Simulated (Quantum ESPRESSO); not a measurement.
# AlAs (F-43m): potentials for phonons, part 2 of 3

Wanted: the same phonon run on AlAs (F-43m) at several levels.

Quantum ESPRESSO 7.5; DFT LDA, scalar-relativistic, plane waves, GBRV ultrasoft pseudopotentials.

So far. Step 2 (A probe with smearing): A gap of 1.3 eV opens on this mesh, so the crystal is taken as an insulator; the start stands at -0.95 GPa. Step 4 (Self-consistent run for the response): The cell stands at -0.0070 GPa, close enough for phonons.

## Step 5: Linear response at Γ

At q = 0 one unit cell holds all displacements; symmetry groups them into irreducible representations that are solved one by one. The response to a field gives ε∞ and the Born charges, which polar modes need.

The input, ph.in:

```
phonons
&INPUTPH
  prefix = 'x'
  outdir = './tmp'
  fildyn = 'g.dyn'
  tr2_ph = 1.0d-18
  epsil  = .true.
/
0.000000000000 0.000000000000 0.000000000000
```

Started as:

```
OMP_NUM_THREADS=1 mpirun -n 4 ph.x -nk 4 -in ph.in > ph.out
```

What it wrote:

```text
[banners, grids, parts of the stress and lines that vanish by symmetry left out]
[banner, memory and clock lines left out]
Program PHONON v.7.5

     ./tmp/x.save/

     IMPORTANT: XC functional enforced from input :
     Exchange-correlation= PZ
                           (   1   1   0   0   0   0   0)
     Any further DFT definition will be discarded
     Please, verify this is what you really want

     G-vector sticks info

     Reading collected, re-writing distributed wavefunctions in ./tmp/

     Number and degeneracy of irreps per q-point
       N         xq(1)         xq(2)         xq(3)   N irreps
       1   0.000000000   0.000000000   0.000000000       2
        3   3

     Calculation of q =    0.0000000   0.0000000   0.0000000

     phonons

     bravais-lattice index     =            0
     lattice parameter (alat)  =       7.5312  a.u.
     unit-cell volume          =     302.0473 (a.u.)^3
     number of atoms/cell      =            2
     number of atomic types    =            2
     kinetic-energy cut-off    =      40.0000  Ry
     charge density cut-off    =     240.0000  Ry
     convergence threshold     =      1.0E-18
     beta                      =       0.7000
     number of iterations used =            4
     Exchange-correlation= PZ
                           (   1   1   0   0   0   0   0)

     celldm(1)=    7.53119  celldm(2)=    0.00000  celldm(3)=    0.00000
     celldm(4)=    0.00000  celldm(5)=    0.00000  celldm(6)=    0.00000

     crystal axes: (cart. coord. in units of alat)
               a(1) = (  0.0000  0.7071  0.7071 )
               a(2) = (  0.7071  0.0000  0.7071 )
               a(3) = (  0.7071  0.7071  0.0000 )

     reciprocal axes: (cart. coord. in units 2 pi/alat)
               b(1) = ( -0.7071  0.7071  0.7071 )
               b(2) = (  0.7071 -0.7071  0.7071 )
               b(3) = (  0.7071  0.7071 -0.7071 )

     Atoms inside the unit cell:

     Cartesian axes

     site n.  atom      mass           positions (alat units)
        1  Al     26.9815   tau(    1) = (    0.00000    0.00000    0.00000  )
        2  As     74.9216   tau(    2) = (    0.35355    0.35355    0.35355  )

     Computing dynamical matrix for
                    q = (   0.0000000   0.0000000   0.0000000 )

     25 Sym.Ops. (with q -> -q+G )

     G cutoff =  344.8087  (  18907 G-vectors)     FFT grid: ( 40, 40, 40)
     G cutoff =  229.8724  (  10369 G-vectors)  smooth grid: ( 32, 32, 32)
     number of k points=    29
                       cart. coord. in units 2pi/alat
        k(    1) = (   0.0000000   0.0000000   0.0000000), wk =   0.0039062
        k(    2) = (   0.0883883   0.0883883  -0.0883883), wk =   0.0312500
        k(    3) = (   0.1767767   0.1767767  -0.1767767), wk =   0.0312500
        [... further k-points left out ...]

     PseudoPot. # 1 for Al read from file:
     ./pseudo/Al.upf
     Pseudo is Ultrasoft + core correction, Zval =  3.0
     Using radial grid of  893 points,  3 beta functions with:
                l(1) =   0
                l(2) =   1
                l(3) =   2
     Q(r) pseudized with  8 coefficients,  rinner =    0.900   0.900   0.900
                                                       0.900   0.900

     PseudoPot. # 2 for As read from file:
     ./pseudo/As.upf
     Pseudo is Ultrasoft + core correction, Zval =  5.0
     Using radial grid of  875 points,  6 beta functions with:
                l(1) =   0
                l(2) =   0
                l(3) =   1
                l(4) =   1
                l(5) =   2
                l(6) =   2
     Q(r) pseudized with  8 coefficients,  rinner =    1.300   1.300   1.300
                                                       1.300   1.300

     Mode symmetry, T_d (-43m)  point group:

     Electric field:
     Dielectric constant
     Born effective charges as d Force / d E

     Atomic displacements:
     There are    2 irreducible representations

     Representation     1      3 modes -  To be done

     Representation     2      3 modes -  To be done

     Alpha used in Ewald sum =   2.5000

     Electric Fields Calculation

      iter #   1   av.it.:   6.7
      thresh= 1.000E-02 alpha_mix =  0.700 |ddv_scf|^2 =  2.751E-07

      iter #   2   av.it.:  13.5
      thresh= 5.245E-05 alpha_mix =  0.700 |ddv_scf|^2 =  1.195E-08

      iter #   3   av.it.:  13.4
      thresh= 1.093E-05 alpha_mix =  0.700 |ddv_scf|^2 =  1.464E-10

      iter #   4   av.it.:  13.6
      thresh= 1.210E-06 alpha_mix =  0.700 |ddv_scf|^2 =  1.072E-12

      iter #   5   av.it.:  12.9
      thresh= 1.036E-07 alpha_mix =  0.700 |ddv_scf|^2 =  1.664E-15

      iter #   6   av.it.:  13.6
      thresh= 4.079E-09 alpha_mix =  0.700 |ddv_scf|^2 =  1.982E-17

      iter #   7   av.it.:  13.3
      thresh= 4.452E-10 alpha_mix =  0.700 |ddv_scf|^2 =  2.088E-19

     End of electric fields calculation

          Dielectric constant in cartesian axis

          (      10.081567682      -0.000000000       0.000000000 )
          (      -0.000000000      10.081567682      -0.000000000 )
          (      -0.000000000      -0.000000000      10.081567682 )

          Effective charges (d Force / dE) in cartesian axis without acoustic sum rule applied (asr)

           atom    1  Al    Mean Z*:        2.11353
      Ex  (        2.11353       -0.00000        0.00000 )
      Ey  (       -0.00000        2.11353        0.00000 )
      Ez  (        0.00000        0.00000        2.11353 )
           atom    2  As    Mean Z*:       -2.19663
      Ex  (       -2.19663        0.00000       -0.00000 )
      Ey  (        0.00000       -2.19663       -0.00000 )
      Ez  (       -0.00000        0.00000       -2.19663 )

          Effective charges Sum: Mean:       -0.08310
             -0.08310        0.00000       -0.00000
              0.00000       -0.08310        0.00000
             -0.00000        0.00000       -0.08310

          Effective charges (d Force / dE) in cartesian axis with asr applied:
           atom    1  Al    Mean Z*:        2.15508
      E*x (        2.15508       -0.00000        0.00000 )
      E*y (       -0.00000        2.15508        0.00000 )
      E*z (        0.00000       -0.00000        2.15508 )
           atom    2  As    Mean Z*:       -2.15508
      E*x (       -2.15508        0.00000       -0.00000 )
      E*y (        0.00000       -2.15508       -0.00000 )
      E*z (       -0.00000        0.00000       -2.15508 )

     Representation #   1 modes #   1   2   3

     Self-consistent Calculation

      iter #   1   av.it.:   6.5
      thresh= 1.000E-02 alpha_mix =  0.700 |ddv_scf|^2 =  4.779E-08

      iter #   2   av.it.:  13.4
      thresh= 2.186E-05 alpha_mix =  0.700 |ddv_scf|^2 =  2.507E-09

      iter #   3   av.it.:  13.5
      thresh= 5.007E-06 alpha_mix =  0.700 |ddv_scf|^2 =  1.103E-10

      iter #   4   av.it.:  13.4
      thresh= 1.050E-06 alpha_mix =  0.700 |ddv_scf|^2 =  8.712E-13

      iter #   5   av.it.:  13.6
      thresh= 9.334E-08 alpha_mix =  0.700 |ddv_scf|^2 =  6.222E-15

      iter #   6   av.it.:  13.8
      thresh= 7.888E-09 alpha_mix =  0.700 |ddv_scf|^2 =  7.727E-17

      iter #   7   av.it.:  13.7
      thresh= 8.790E-10 alpha_mix =  0.700 |ddv_scf|^2 =  9.137E-19

     End of self-consistent calculation

     Convergence has been achieved

     Representation #   2 modes #   4   5   6

     Self-consistent Calculation

      iter #   1   av.it.:   4.3
      thresh= 1.000E-02 alpha_mix =  0.700 |ddv_scf|^2 =  6.623E-09

      iter #   2   av.it.:  13.0
      thresh= 8.138E-06 alpha_mix =  0.700 |ddv_scf|^2 =  4.839E-10

      iter #   3   av.it.:  13.0
      thresh= 2.200E-06 alpha_mix =  0.700 |ddv_scf|^2 =  2.968E-12

      iter #   4   av.it.:  13.8
      thresh= 1.723E-07 alpha_mix =  0.700 |ddv_scf|^2 =  8.285E-14

      iter #   5   av.it.:  13.9
      thresh= 2.878E-08 alpha_mix =  0.700 |ddv_scf|^2 =  1.886E-15

      iter #   6   av.it.:  13.7
      thresh= 4.343E-09 alpha_mix =  0.700 |ddv_scf|^2 =  2.639E-17

      iter #   7   av.it.:  13.4
      thresh= 5.137E-10 alpha_mix =  0.700 |ddv_scf|^2 =  2.397E-19

     End of self-consistent calculation

     Convergence has been achieved

     Number of q in the star =    1
     List of q in the star:
          1   0.000000000   0.000000000   0.000000000

          Dielectric constant in cartesian axis

          (      10.081567682      -0.000000000       0.000000000 )
          (      -0.000000000      10.081567682      -0.000000000 )
          (      -0.000000000      -0.000000000      10.081567682 )

          Effective charges (d Force / dE) in cartesian axis without acoustic sum rule applied (asr)

           atom    1  Al    Mean Z*:        2.11353
      Ex  (        2.11353       -0.00000        0.00000 )
      Ey  (       -0.00000        2.11353        0.00000 )
      Ez  (        0.00000        0.00000        2.11353 )
           atom    2  As    Mean Z*:       -2.19663
      Ex  (       -2.19663        0.00000       -0.00000 )
      Ey  (        0.00000       -2.19663       -0.00000 )
      Ez  (       -0.00000        0.00000       -2.19663 )

          Effective charges Sum: Mean:       -0.08310
             -0.08310        0.00000       -0.00000
              0.00000       -0.08310        0.00000
             -0.00000        0.00000       -0.08310

          Effective charges (d Force / dE) in cartesian axis with asr applied:
           atom    1  Al    Mean Z*:        2.15508
      E*x (        2.15508       -0.00000        0.00000 )
      E*y (       -0.00000        2.15508        0.00000 )
      E*z (        0.00000       -0.00000        2.15508 )
           atom    2  As    Mean Z*:       -2.15508
      E*x (       -2.15508        0.00000       -0.00000 )
      E*y (        0.00000       -2.15508       -0.00000 )
      E*z (       -0.00000        0.00000       -2.15508 )

     Diagonalizing the dynamical matrix

     q = (    0.000000000   0.000000000   0.000000000 )

 **************************************************************************
     freq (    1) =      -0.198432 [THz] =      -6.618992 [cm-1]
     freq (    2) =      -0.198432 [THz] =      -6.618992 [cm-1]
     freq (    3) =      -0.198432 [THz] =      -6.618992 [cm-1]
     freq (    4) =      10.792739 [THz] =     360.007009 [cm-1]
     freq (    5) =      10.792739 [THz] =     360.007009 [cm-1]
     freq (    6) =      10.792739 [THz] =     360.007009 [cm-1]
 **************************************************************************

     Mode symmetry, T_d (-43m)  point group:

     freq (   1-   3) =         -6.6  [cm-1]   --> T_2  G_15 P_4   I+R
     freq (   4-   6) =        360.0  [cm-1]   --> T_2  G_15 P_4   I+R
```

It took 16 s on 4 MPI ranks of Intel Xeon 6975P-C (Granite Rapids), shared host.

This step gave:

* miss of the charge sum rule: 0.08310 e
* largest acoustic frequency at the zone centre before the sum rule: -6.62 cm⁻¹
* highest optical zone-centre mode (no LO-TO term): 360.0 cm⁻¹
* lowest optical zone-centre mode: 360.0 cm⁻¹
* mean high-frequency dielectric constant: 10.08
* largest Born charge in size (third of the trace): 2.197 e

Born charge (rows field, columns displacement), before the sum rule (e), principal values of the symmetric part by kind of site:

```
atom  atoms with these values    low  middle   high   mean
 Al1                        1   2.11    2.11   2.11   2.11
 As2                        1  -2.20   -2.20  -2.20  -2.20
```

In full for Al1:

```
2.11 0.00 0.00
0.00 2.11 0.00
0.00 0.00 2.11
```

High-frequency dielectric tensor:

```
10.08  0.00  0.00
 0.00 10.08  0.00
 0.00  0.00 10.08
```

The acoustic modes at Γ come out as far as 6.6 cm⁻¹ from zero, where they should vanish, a small numerical error; the Born charges miss their sum rule by 0.083 e, too much: mesh or cutoff is short for the field response.

## Step 6: Zone-centre analysis

A rigid shift of the crystal must cost nothing, but grids and finite bases break this; the acoustic sum rule is imposed before the matrix is diagonalised again. With Born charges the intensities follow, and the static dielectric tensor.

The input, dynmat.in:

```
&INPUT
  fildyn = 'g.dyn'
  asr    = 'simple'
  fileig = 'dynmat.eig'
  lperm  = .true.
/
```

Started as:

```
dynmat.x -in dynmat.in > dynmat.out
```

What it wrote:

```text
[banner, memory and clock lines left out]
Program DYNMAT v.7.5

     Reading Dynamical Matrix from file g.dyn
     ...Force constants read
     ...epsilon and Z* read
     A direction for q was not specified:TO-LO splitting will be absent

     Polarizability (A^3 units)
     multiply by 0.248312 for Clausius-Mossotti correction
        32.346651   -0.000000   -0.000000
        -0.000000   32.346651   -0.000000
         0.000000   -0.000000   32.346651

     IR activities are in (D/A)^2/amu units

# mode   [cm-1]    [THz]      IR
    1      0.00    0.0000    0.0000
    2      0.00    0.0000    0.0000
    3      0.00    0.0000    0.0000
    4    360.07   10.7945    5.4014
    5    360.07   10.7945    5.4014
    6    360.07   10.7945    5.4014

Electronic dielectric permittivity tensor (relative, adimensional)
        10.081568   -0.000000   -0.000000
        -0.000000   10.081568   -0.000000
         0.000000   -0.000000   10.081568

 ... with zone-center polar mode contributions
        12.066833    0.000000    0.000000
         0.000000   12.066833    0.000000
         0.000000    0.000000   12.066833
```

It took 0.61 s on 1 thread.

Read from the output:

- highest optical zone-centre mode (no LO-TO term): 360.1 cm⁻¹
- lowest optical zone-centre mode: 360.1 cm⁻¹
- mean static dielectric constant: 12.07

Unit eigenvectors of the mass-weighted matrix after the sum rule; no LO-TO term. The modes at Γ (shares of kinetic energy by element, %):

```
mode  frequency (cm⁻¹)  symmetry  Al %  As %
   1               0.0  acoustic    26    74
   2               0.0  acoustic    26    74
   3               0.0  acoustic    26    74
   4             360.1        T2    74    26
   5             360.1        T2    74    26
   6             360.1        T2    74    26
```

Displacements in mode 5 (360.1 cm⁻¹), the largest set to 1:
```
Al1  0.00  0.00  1.00
As2  0.00  0.00 -0.36
```

Degenerate modes summed, no LO-TO term. Infrared lines, with heights relative to the strongest:

```
position (cm⁻¹)  lines merged  label  IR intensity, relative
            360             3     T2                     100
```

Static dielectric tensor (ions relaxed, fixed cell):

```
12.07  0.00  0.00
 0.00 12.07  0.00
 0.00  0.00 12.07
```

The rule moves no optical mode by more than 0.1 cm⁻¹.

## Step 7: Modes along a direction of q (1 0 0)

A longitudinal polar mode sets up a macroscopic field that stiffens it; the term hangs on the direction from which q goes to zero.

The input, dynmat.in:

```
&INPUT
  fildyn = 'g.dyn'
  asr    = 'simple'
  fileig = 'dynmat.eig'
  q(1)   = 1.0
  q(2)   = 0.0
  q(3)   = 0.0
/
```

Started as:

```
dynmat.x -in dynmat.in > dynmat.out
```

What it wrote:

```text
[banner, memory and clock lines left out]
Program DYNMAT v.7.5

     Reading Dynamical Matrix from file g.dyn
     ...Force constants read
     ...epsilon and Z* read

     Polarizability (A^3 units)
     multiply by 0.248312 for Clausius-Mossotti correction
        32.346651   -0.000000   -0.000000
        -0.000000   32.346651   -0.000000
         0.000000   -0.000000   32.346651

     IR activities are in (D/A)^2/amu units

# mode   [cm-1]    [THz]      IR
    1      0.00    0.0000    0.0000
    2      0.00    0.0000    0.0000
    3      0.00    0.0000    0.0000
    4    360.07   10.7945    5.4014
    5    360.07   10.7945    5.4014
    6    393.93   11.8096    5.4014
```

It took 0.6 s on 1 thread.

Read from the output:

* highest mode moved by the LO-TO term: 393.9 cm⁻¹

Zone-centre frequencies as printed; negative means imaginary. Modes:

```
mode  frequency (cm⁻¹)
   1                 0
   2                 0
   3                 0
   4             360.1
   5             360.1
   6             393.9
```

The field moves one mode, from 360 to 394 cm⁻¹; the others stay.

## Step 8: Relaxation, LDA, PseudoDojo NC

Each level has its own equilibrium cell, and frequencies belong to that cell.

The potential files change with the level, under the same file names as before.

This step: DFT LDA, scalar-relativistic, plane waves, PseudoDojo norm-conserving pseudopotentials (Quantum ESPRESSO 7.5).

The input, relax.in:

```
&CONTROL
  calculation   = 'vc-relax'
  prefix        = 'x'
  outdir        = './tmp'
  pseudo_dir    = './pseudo'
  tprnfor       = .true.
  tstress       = .true.
  forc_conv_thr = 2.0d-05
  etot_conv_thr = 1.0d-07
  nstep         = 40
/
&SYSTEM
  ibrav       = 0
  nat         = 2
  ntyp        = 2
  ecutwfc     = 96
  occupations = 'fixed'
  nbnd        = 11
/
&ELECTRONS
  conv_thr         = 1.0d-11
  mixing_beta      = 0.7
  electron_maxstep = 100
/
&IONS
/
&CELL
  press_conv_thr = 0.2
/
ATOMIC_SPECIES
 Al     26.9815  Al.upf
 As     74.9216  As.upf
CELL_PARAMETERS angstrom
     0.000000000    2.818054962    2.818054962
     2.818054962    0.000000000    2.818054962
     2.818054962    2.818054962    0.000000000
ATOMIC_POSITIONS crystal
 Al     0.000000000   0.000000000   0.000000000
 As     0.250000000   0.250000000   0.250000000
K_POINTS automatic
 8 8 8 0 0 0
```

Started as:

```
OMP_NUM_THREADS=1 mpirun -n 4 pw.x -nk 4 -in relax.in > relax.out
```

What it wrote:

```text
[banners, grids, parts of the stress and lines that vanish by symmetry left out]
[banner, memory and clock lines left out]
Program PWSCF v.7.5

[...]
kinetic-energy cutoff     =      96.0000  Ry
     charge density cutoff     =     384.0000  Ry
     scf convergence threshold =      1.0E-11
[...]
energy convergence thresh.=      1.0E-07
     force convergence thresh. =      2.0E-05
     press convergence thresh. =      2.0E-01
     Exchange-correlation= SLA  PW   NOGX NOGC
                           (   1   4   0   0   0   0   0)
[...]
24 Sym. Ops. (no inversion) found
[...]
number of k points=    29
[...]
End of self-consistent calculation
[...]
highest occupied, lowest unoccupied level (ev):     6.3926    7.7249
!    total energy              =    -216.74446845 Ry
[...]
convergence has been achieved in  10 iterations
[...]
kinetic-energy cutoff     =      96.0000  Ry
     charge density cutoff     =     384.0000  Ry
     scf convergence threshold =      1.0E-13
[...]
press convergence thresh. =      2.0E-01
     Exchange-correlation= SLA  PW   NOGX NOGC
                           (   1   4   0   0   0   0   0)
[...]
24 Sym. Ops. (no inversion) found
[...]
number of k points=    29
[...]
End of self-consistent calculation
[...]
highest occupied, lowest unoccupied level (ev):     6.4641    7.7857
!    total energy              =    -216.74449808 Ry
[...]
convergence has been achieved in  13 iterations
[...]
atom    1 type  1   force =     0.00000000    0.00000000   -0.00000000
     atom    2 type  2   force =     0.00000000    0.00000000    0.00000000
     Total force =     0.000000     Total SCF correction =     0.000000
[...]
total   stress  (Ry/bohr**3)                   (kbar)     P=       -0.00
[...]
XML data file, charge density, pseudopotentials, collected wavefunctions
```

Elapsed: 18 s, on 4 MPI ranks.

Step by step:

```
step  energy less that of the first step (eV)  largest force (eV/Å)  pressure (GPa)  volume (Å³)
   1                                   0.0000                0.0000           -0.48        44.76
   2                                  -0.0003                0.0000           -0.30        44.65
   3                                  -0.0004                0.0000           -0.02        44.49
   4                                  -0.0004                0.0000            0.00        44.47
   5                                  -0.0004                0.0000            0.00        44.47
```

```
conventional cell, symmetrised  before  after  change
                         a (Å)   5.636  5.624  -0.2 %
                         b (Å)   5.636  5.624  -0.2 %
                         c (Å)   5.636  5.624  -0.2 %
              volume (Å³/atom)   22.38  22.24  -0.6 %
```

The relaxed structure:

```cif
data_structure
_symmetry_space_group_name_H-M 'P 1'
_symmetry_Int_Tables_number 1
_cell_length_a 3.9768
_cell_length_b 3.9768
_cell_length_c 3.9768
_cell_angle_alpha 60.000
_cell_angle_beta 60.000
_cell_angle_gamma 60.000
_cell_volume 44.47
loop_
_atom_site_label
_atom_site_type_symbol
_atom_site_fract_x
_atom_site_fract_y
_atom_site_fract_z
_atom_site_occupancy
Al1 Al 0.00000 0.00000 0.00000 1
As2 As 0.25000 0.25000 0.25000 1
```

Read from the output:

| Quantity | Value |
| --- | --- |
| volume per atom | 22.24 Å³ |
| pressure | 0 GPa |
| gap on the k-mesh | 1.322 eV |

The volume changes by -0.6 % from the cell with which this run began.

[end of part 2 of 3]

[Host names and launcher messages were left out of these logs when they were recorded.]

[Logs are printed without paths, hosts, clocks, repeated set-up lines and the standing remarks that a program may print on its own settings, such as how far it seeks lower states.]

[Hosts, paths, dates, database ids (printed as entryN), source tags and the programs' standing remarks are cut or masked in the printed files.]
